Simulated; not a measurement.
Computed results, one entry a study.

```json
{"subject": "AgBr (Fm-3m) at temperature and pressure", "lattice_ang": [[0.0, 2.9357, 2.9357], [2.9357, 0.0, 2.9357], [2.9357, 2.9357, 0.0]], "atoms": [["Ag", 0.0, 0.0, 0.0], ["Br", 0.5, 0.5, 0.5]], "method": "DFT RPBE, scalar-relativistic, plane waves, PAW", "program": "unnamed code", "settings_of_one_run": "cutoff 487.2 eV, 8×8×8 k-mesh, fixed occupations, highest temperature 500 K, 4×4×4 q-mesh", "cost": "9 runs, 34 min in all on 4 threads of Arm Neoverse V1, shared host (the runs of this entry)", "notes": "The database entry behind the starting cell differs from later determinations by our own check (about 0.6 % short of the room-temperature cell). The program’s warnings: thermal expansion settings.", "results": {"settings_of_these_figures": "RPBE, 487.2 eV, k 8×8×8, q 4×4×4, 2 GPa", "free_energy": "-10388.6831 eV", "fermi_energy": "7.227 eV", "gap_by_band_count": "0.8773 eV", "electrons": "26", "symmetry_operations": "48", "reached_outside_group": "no", "pressure": "2.034 GPa", "gap_on_the_k_mesh": "0.8773 eV", "mean_electrostatic_potential": "4.774 eV", "energy_per_atom": "-5194.3415 eV", "volume_per_atom": "25.30 Å³", "metallic_on_mesh": "no", "direct_gap_on_mesh": "2.571 eV", "vbm_k": "0, 0, -0.5", "cbm_k": "0, 0, 0"}}
```

[Logs are printed without paths, hosts, clocks, repeated set-up lines and the standing remarks that a program may print on its own settings, such as how far it seeks lower states.]

[Hosts, paths, dates, database ids (printed as entryN), source tags and the programs' standing remarks are cut or masked in the printed files.]

[A step with changed settings may run another functional than the one named; its input shows which.]
